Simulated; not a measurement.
# VBiO4 (Clinobisvanite): a many-body input that goes wrong, and its mend

A first try at the G0W0 gap of VBiO4 (Clinobisvanite), what the program said, and an input that works.

Calculated with an electronic-structure code; G0W0 on LDA, plane waves, PAW.

## (1) Starting point

It takes space group C2/c (No. 15, monoclinic). The conventional cell has a = 7.247 Å, b = 11.697 Å, c = 5.090 Å, α = 90.00°, β = 134.22°, γ = 90.00°. V has 4 O at 1.69 to 1.77 Å nearest. Bi has 8 O at 2.35 to 2.63 Å nearest. O has 1 V at 1.77 Å and 2 Bi at 2.35 to 2.37 Å nearest. Nearest to O lie 1 V at 1.69 Å and 2 Bi at 2.52 to 2.63 Å. Farther neighbours and most contacts between anions are not listed.

The cell and positions come from the Crystallography Open Database and are kept as given unless a step says otherwise. Spin-orbit coupling is left out unless a step names it. The default PAW set here is soft_2. Its files were made with PBE.

## (2) First try

The input, input.yaml:

```yaml
crystal:
  lattice:
    - [3.6235830947, -5.8486, 0.0]
    - [3.6235830947, 5.8486, 0.0]
    - [-3.5500110127, 0.0, 3.6473943918]
  atoms:
    - { symbol: V, position: [0.87, 0.13, 0.75] }
    - { symbol: V, position: [0.13, 0.87, 0.25] }
    - { symbol: Bi, position: [0.3665, 0.6335, 0.75] }
    - { symbol: Bi, position: [0.6335, 0.3665, 0.25] }
    - { symbol: O, position: [0.9383, 0.3547, 0.6388] }
    - { symbol: O, position: [0.6453, 0.0617, 0.8612] }
    - { symbol: O, position: [0.0617, 0.6453, 0.3612] }
    - { symbol: O, position: [0.3547, 0.9383, 0.1388] }
    - { symbol: O, position: [0.8113, 0.7099, 0.8796] }
    - { symbol: O, position: [0.2901, 0.1887, 0.6204] }
    - { symbol: O, position: [0.1887, 0.2901, 0.1204] }
    - { symbol: O, position: [0.7099, 0.8113, 0.3796] }
kpoints:
  mp_grid: { grid: [1, 1, 1] }
hamiltonian:
  xc: lda
scf:
  occupations: { method: fixed }
gw:
  n_empty_bands: 251
  ecut_chi: 80
  qp_bands: [v4, c4]
  qp_kpoints: band_edges
  screening: { model: contour_deformation }
```

Run with:

```bash
dft run input.yaml --threads 3 --pin off --max-ram 92160MiB --backend cuda --events-out ev --progress --plain --runs-dir out --devices 1 --max-vram 13GiB
```

Numbers of over 12 decimals in the logs are rounded to 6 here.

Output:

```text
GPUs: using 1 of 1 available (devices: 1).
Engine: dft, x86_64-unknown-linux-gnu
Pseudopotentials: kind: paw
Pseudopotential: V, paw, valence charge 13, recommended cutoff 420 eV (normal), V.paw
Pseudopotential: Bi, paw, valence charge 15, recommended cutoff 420 eV (normal), Bi.paw
Pseudopotential: O, paw, valence charge 6, recommended cutoff 420 eV (normal), O.paw
Functional definition: SPW92
  exchange = slater_x
  correlation = pw_c
device memory: the entry about to start is reckoned to put 1.4 GiB on a device that reports 33.3 GiB free (of which the cap on the GPU budget leaves the run 13.0 GiB)
GPU FFT provider: cuFFT
GPU libraries: cuBLAS 13.8.2, cuFFT 12.4.0, cuSOLVER 12.3.4
Crystal: 12 atoms, lattice volume = 154.598 Å³
Basis set: ecut = 420 eV, 3041 PW (Γ)
Bands: 64, of which v1, the nominal top of the filled ones, is band 52 counted from 1 (51 counted from 0)
Symmetry: 4 space group operations
Space group: C2/c (ITA 15), of the structure as read, at distance tolerance 5.4e-5 Å
k-points: 1
Non-local potential: V, projectors of the file, l = 0: 3, l = 1: 2, l = 2: 3, l = 3: 1
Non-local potential: Bi, projectors of the file, l = 0: 2, l = 1: 2, l = 2: 2, l = 3: 2
Non-local potential: O, projectors of the file, l = 0: 2, l = 1: 2, l = 2: 1
PAW form: soft (Blöchl's): semilocal exchange-correlation on the pseudo side does not see the compensation charge
PAW frozen core: V, regenerated for the run's functional, and the local potential with it (the file was generated under x = pbe(κ = 0.804, μ = 0.219515), c = pbe(β = 0.066725))
PAW frozen core: Bi, regenerated for the run's functional, and the local potential with it (the file was generated under x = pbe(κ = 0.804, μ = 0.219515), c = pbe(β = 0.066725))
PAW frozen core: O, regenerated for the run's functional, and the local potential with it (the file was generated under x = pbe(κ = 0.804, μ = 0.219515), c = pbe(β = 0.066725))
PAW one-centre angular grid: V, 590 points (default); XC on 64 Gauss nodes
PAW one-centre angular grid: Bi, 590 points (default); XC on 64 Gauss nodes
PAW one-centre angular grid: O, 110 points (default); XC on 64 Gauss nodes
Initial density: superposition of atomic densities (neutral atoms: chi_scale 0, normalization atom), corrected by the library's trained network
Initial wavefunctions: pseudopotential atomic-orbital guess
GPU buffer pool allocated for 82944 grid points (all kernels)
GPU transforms: local potential and band sums: pruned to the plane-wave sphere, on 45×45×36
Functional: x = slater, c = lda
SCF iter   1: F=—  HF=-34338.720482 eV  |F-HF|=—  |Δ(HF+E_count)|=         —  Δρ=2.34e-2  dr2=6.14e-1  ethr=1.77e-3  ⟨swp⟩=4.0  Hψ=190  notcnv=0  defer=9
preconditioner: auto → Resta (q_TF=auto, 2.554 Å⁻¹)  ε∞=5.1  [insulator: Δε(μ)=2.780 eV  Ē_g=13.769 eV  n_scr=36 (ndim 8)  ℏωp=28.0 eV  f_vac=0.029  ε∞_Penn≈5.1]
SCF iter   2: F=—  HF=-34338.619099 eV  |F-HF|=—  |Δ(HF+E_count)|=   1.01e-1  Δρ=1.60e-2  dr2=3.81e-1  ethr=5.91e-4  ⟨swp⟩=2.0  Hψ=92  notcnv=0  defer=10
SCF iter   3: F=—  HF=-34338.577284 eV  |F-HF|=—  |Δ(HF+E_count)|=   4.18e-2  Δρ=7.26e-3  dr2=7.82e-2  ethr=3.66e-4  ⟨swp⟩=2.0  Hψ=83  notcnv=0  defer=9
SCF iter   4: F=—  HF=-34338.565714 eV  |F-HF|=—  |Δ(HF+E_count)|=   1.16e-2  Δρ=2.91e-3  dr2=1.13e-2  ethr=7.52e-5  ⟨swp⟩=2.0  Hψ=77  notcnv=0  defer=10
SCF iter   5: F=—  HF=-34338.563240 eV  |F-HF|=—  |Δ(HF+E_count)|=   2.47e-3  Δρ=9.31e-4  dr2=1.61e-3  ethr=1.09e-5  ⟨swp⟩=2.0  Hψ=81  notcnv=0  defer=10
SCF iter   6: F=—  HF=-34338.563017 eV  |F-HF|=—  |Δ(HF+E_count)|=   2.23e-4  Δρ=3.40e-4  dr2=2.07e-4  ethr=1.55e-6  ⟨swp⟩=2.0  Hψ=77  notcnv=0  defer=10
SCF iter   7: F=—  HF=-34338.562994 eV  |F-HF|=—  |Δ(HF+E_count)|=   2.35e-5  Δρ=6.67e-5  dr2=7.98e-6  ethr=1.99e-7  ⟨swp⟩=2.0  Hψ=80  notcnv=0  defer=8
SCF iter   8: F=—  HF=-34338.562994 eV  |F-HF|=—  |Δ(HF+E_count)|=   6.94e-7  Δρ=2.12e-5  dr2=7.44e-7  ethr=7.67e-9  ⟨swp⟩=3.0  Hψ=114  notcnv=0  defer=8
SCF iter   9: F=-34338.562994 eV  HF=-34338.562994 eV  |F-HF|=1.93e-8  |Δ(HF+E_count)|=   1.38e-7  Δρ=6.24e-6  dr2=7.20e-8  ethr=9.62e-11  ⟨swp⟩=7.0  Hψ=219  notcnv=0
SCF 1 converged in 9 iterations: F = -34338.562994 eV  dr2 = 7.20e-8
[...]
device memory: the entry about to start is reckoned to put 1.7 GiB on a device that reports 33.2 GiB free (of which the cap on the GPU budget leaves the run 13.0 GiB)
NSCF: frozen V_eff on 1 k-points
[...]
device memory: the entry about to start is reckoned to put 1.5 GiB on a device that reports 33.2 GiB free (of which the cap on the GPU budget leaves the run 13.0 GiB)
NSCF: frozen V_eff on 1 k-points
G₀W₀ screening: q 1/1
G₀W₀ self-energy: k 1/1
device memory: the entry about to start is reckoned to put 1.1 GiB on a device that reports 33.3 GiB free (of which the cap on the GPU budget leaves the run 13.0 GiB)
NSCF: frozen V_eff on 1 k-points
device memory: the entry about to start is reckoned to put 1.1 GiB on a device that reports 33.3 GiB free (of which the cap on the GPU budget leaves the run 13.0 GiB)
NSCF: frozen V_eff on 1 k-points
device memory: the entry about to start is reckoned to put 1.1 GiB on a device that reports 33.3 GiB free (of which the cap on the GPU budget leaves the run 13.0 GiB)
NSCF: frozen V_eff on 1 k-points
device memory: the entry about to start is reckoned to put 1.1 GiB on a device that reports 33.3 GiB free (of which the cap on the GPU budget leaves the run 13.0 GiB)
NSCF: frozen V_eff on 1 k-points
device memory: the entry about to start is reckoned to put 1.1 GiB on a device that reports 33.3 GiB free (of which the cap on the GPU budget leaves the run 13.0 GiB)
NSCF: frozen V_eff on 1 k-points
device memory: the entry about to start is reckoned to put 1.1 GiB on a device that reports 33.3 GiB free (of which the cap on the GPU budget leaves the run 13.0 GiB)
NSCF: frozen V_eff on 1 k-points
device memory: the entry about to start is reckoned to put 1.1 GiB on a device that reports 33.3 GiB free (of which the cap on the GPU budget leaves the run 13.0 GiB)
NSCF: frozen V_eff on 1 k-points
device memory: the entry about to start is reckoned to put 1.1 GiB on a device that reports 33.3 GiB free (of which the cap on the GPU budget leaves the run 13.0 GiB)
NSCF: frozen V_eff on 1 k-points
device memory: the entry about to start is reckoned to put 1.1 GiB on a device that reports 33.3 GiB free (of which the cap on the GPU budget leaves the run 13.0 GiB)
NSCF: frozen V_eff on 1 k-points
SCF converged after 9 iterations
Free energy (F): -34338.562994 eV
Harris-Foulkes:  -34338.562994 eV  (|F-HF|=1.93e-8)
Internal energy: -34338.562994 eV  (E = F + TS)
E sigma→0 (E₀):  -34338.562994 eV
Fermi energy:    7.659566 eV
--- Per-component energies (eV) ---
  E_band       = -726.407809
  E_kinetic    = 2657.820711
  E_local      = -8097.180706  (includes V_loc(G=0)·N_el)
  E_nonlocal   = 1443.788981
  E_hartree    = 2945.026308
  E_xc         = -1137.584320
  E_vxc        = -1361.780073  (∫ρ·V_xc dr)
  E_paw        = -23997.719074  (= ΣΔE_a)
  E_vpaw       = -1259.140216  (= ΣTr[D̂ρ^β])
  E_aug_tail   = 0.019157  (compensation charges beyond the density's cutoff)
  E_ewald      = -8154.191953
  E_core_change = 1.457902  (= ΣΔE_core)
  E_smearing   = -0.000000  (= −TS)
  E_closure    = 0.000000  (closes the sum)
  Σ components = -34338.562994   (vs F -34338.562994, Δ=0.00e0)
--- Band table (eV) ---
  k-point 0: bands = [... 48 lower, 7.1298, 7.4470, 7.5233, 7.6596, 10.5107, 10.9539, 11.3743, 11.5546, ... 8 higher]
--- G₀W₀: contour deformation, 6 samples at zero and on the imaginary axis and 1 off it, 1 q-point, 251 empty bands' worth ---
  eigenvalues of the whole cell's RPA ε∞ on this k-mesh (on a slab, of 1 + 4πα/V) = 5.5817, 5.8939, 7.0585; static W/v taken at q = 0 is 0.164324
  gw.qp_kpoints: band_edges: 1 of 1 stored k-point solved, in 1 pass; an edge of the gap read off the rows below is read off those points alone
    ik  band        ε_KS         Σx   Σc(E_QP)       V_xc       Z   E_QP_lin       E_QP  E_QP is
     0    49      7.1298   -24.6435     4.2407   -20.4369  0.7259     7.1640     7.1640  root
     0    50      7.4470   -25.9620     5.2932   -20.5991  0.7105     7.3772     7.3774  root
     0    51      7.5233   -26.3903     5.5662   -20.7468  0.7128     7.4459     7.4461  root
     0    52      7.6596   -26.5055     5.0498   -21.4663  0.7187     7.6701     7.6701  root
     0    53     10.5107   -14.9774    -6.4221   -23.1712  0.7232    12.3529    12.2824  root
     0    54     10.9539   -15.5617    -6.5606   -23.9266  0.7168    12.8404    12.7581  root
     0    55     11.3743   -17.1138    -6.1631   -25.1124  0.7077    13.2922    13.2098  root
     0    56     11.5546   -17.0383    -6.2391   -25.0960  0.7088    13.4568    13.3733  root
```

Wall time 17 s (1 × NVIDIA H100 80GB HBM3 (shared by 6 runs) with 3 threads of AMD EPYC 7R13 (Zen 3), shared host); peak memory 1.1 GiB.

In the SCF lines HF is the Harris–Foulkes energy and dr2 the Hartree energy of the density residual, in eV; the loop may stop once dr2 is under the threshold and the program's other checks hold. Hψ counts applications of the Hamiltonian.

**Diagnosis.**

The run ended normally, though the input holds a fault or crude settings.

The fault: G0W0 on a mesh far too coarse. So few points can't sample the density or the screening, and the band edges may lie elsewhere in the zone.

It printed a gap of 4.61 eV, which is an artefact of the settings.

## (3) A better input

Now the one-shot GW correction: screening in the RPA, then the self-energy of the levels asked for.

Changes to input.yaml since step 2:

```diff
@@ -19,3 +19,3 @@
 kpoints:
-  mp_grid: { grid: [1, 1, 1] }
+  mp_grid: { grid: [4, 4, 4] }
 hamiltonian:
@@ -25,4 +25,4 @@
 gw:
-  n_empty_bands: 251
-  ecut_chi: 80
+  n_empty_bands: 394
+  ecut_chi: 108
   qp_bands: [v4, c4]
```

Output:

```text
GPUs: using 1 of 1 available (devices: 1).
[...]
GPU FFT provider: cuFFT
GPU libraries: cuBLAS 13.8.2, cuFFT 12.4.0, cuSOLVER 12.3.4
Crystal: 12 atoms, lattice volume = 154.598 Å³
Basis set: ecut = 420 eV, 3041 PW (Γ)
Bands: 64, of which v1, the nominal top of the filled ones, is band 52 counted from 1 (51 counted from 0)
[... 1 set-up line as in the run before ...]
[...]
k-points: 24 of 64
[...]
GPU buffer pool allocated for 82944 grid points (all kernels)
[...]
SCF iter   1: F=—  HF=-34338.364183 eV  |F-HF|=—  |Δ(HF+E_count)|=         —  Δρ=1.90e-2  dr2=5.22e-1  ethr=1.77e-3  ⟨swp⟩=4.0  Hψ=4600  notcnv=0  defer=201
[...]
SCF iter   9: F=-34338.252701 eV  HF=-34338.252701 eV  |F-HF|=1.59e-8  |Δ(HF+E_count)|=   4.33e-8  Δρ=3.82e-6  dr2=2.85e-8  ethr=9.62e-11  ⟨swp⟩=8.6  Hψ=5237  notcnv=0
SCF 1 converged in 9 iterations: F = -34338.252701 eV  dr2 = 2.85e-8
[...]
0    49      7.1428   -23.6909     3.2906   -20.4413  0.7243     7.1838     7.1839  root
     0    50      7.4507   -25.2881     4.6131   -20.5770  0.7079     7.3526     7.3528  root
     0    51      7.5070   -25.6521     4.8140   -20.7314  0.7127     7.4001     7.4003  root
     0    52      7.6654   -25.7979     4.3073   -21.4595  0.7205     7.6343     7.6344  root
     0    53     10.6044   -15.8026    -5.8718   -23.1949  0.7249    12.1790    12.1249  root
     0    54     11.0442   -16.4836    -5.9821   -23.9966  0.7166    12.6369    12.5751  root
     0    55     11.3615   -17.1499    -6.3517   -25.0239  0.6894    12.9710    12.8839  root
     0    56     11.5448   -17.2217    -6.3711   -25.0574  0.6881    13.0966    13.0094  root
[...]
23    53     11.0238   -16.6484    -6.1813   -24.3320  0.7003    12.5992    12.5262  root
    23    54     11.0238   -16.6484    -6.1813   -24.3320  0.7003    12.5992    12.5262  root
    23    55     11.2017   -15.8890    -5.8503   -23.2312  0.7217    12.7511    12.6937  root
    23    56     11.2017   -15.8890    -5.8503   -23.2312  0.7217    12.7511    12.6937  root
[key lines of the parts left out:]
SCF converged after 9 iterations
Free energy (F): -34338.252701 eV
Fermi energy:    8.072697 eV
```

Run time: 78 s. Hardware: 1 × NVIDIA H100 80GB HBM3 (shared by 6 runs) with 3 threads; peak memory 2.3 GiB; 2.2 min of CPU time.

Numbers from this step:

| Item | Value |
| --- | --- |
| bands summed | 446 |
| RPA ε∞ on this mesh (eigenvalues) | 5.991, 6.938, 7.350 |
| plane waves in the screening matrix | 401 |
| q-points in the mesh | 64 |
| G0W0 gap on the mesh | 3.684 eV |
| k of the valence top | 0.25, 0.25, 0 |
| k of the conduction bottom | 0, -0.5, -0.5 |
| starting gap on the mesh | 2.276 eV |
| Z at the valence top | 0.7346 |
| Z at the conduction bottom | 0.7230 |
| least direct G0W0 gap on the computed points | 3.710 eV |

The gap on the mesh goes from 2.28 eV to 3.68 eV, a correction of +1.41 eV. Between the two edge states, bare exchange in place of the xc potential would open the gap by 10.72 eV, and correlation takes back 9.31 eV.

## (4) Results

```
first try  : converged after 17 s
better run : G0W0 gap on the mesh 3.68 eV (4×4×4 mesh, 394 empty bands, screening to 108 eV)
```

The second run differs in: mesh, empty bands and screening cutoff (eV). Bands and cutoff are finite, so the gap is not at the basis limit. The miss can reach some tenths of an eV and take either sign; the mesh is an error of its own. Where an edge is built on 6p states of lead, bismuth or thallium, scalar-relativistic gaps usually stand too wide, by a few tenths to over one eV. The runs have no spin polarisation. For a closed low-spin shell that is the natural state; where a d or f shell is open it is a constraint, and the gap is then not the crystal's own. With d states at the gap, one-shot GW leans hard on its start. The many-body steps are scalar-relativistic: spin-orbit coupling is not in them.

[Paths, hosts, dates, memory and timing lines, banners, echoed tables and standing remarks are left out of the program output.]

[Logs are printed without paths, hosts, clocks, repeated set-up lines and the standing remarks that a program may print on its own settings, such as how far it seeks lower states.]

[Runs of the session that timed out or met a known fault of the program may be left out.]

[Cells called generated may have been cut or substituted from an entry of the Crystallography Open Database or the Materials Project.]

[Hosts, paths, dates, database ids (printed as entryN), source tags and the programs' standing remarks are cut or masked in the printed files.]
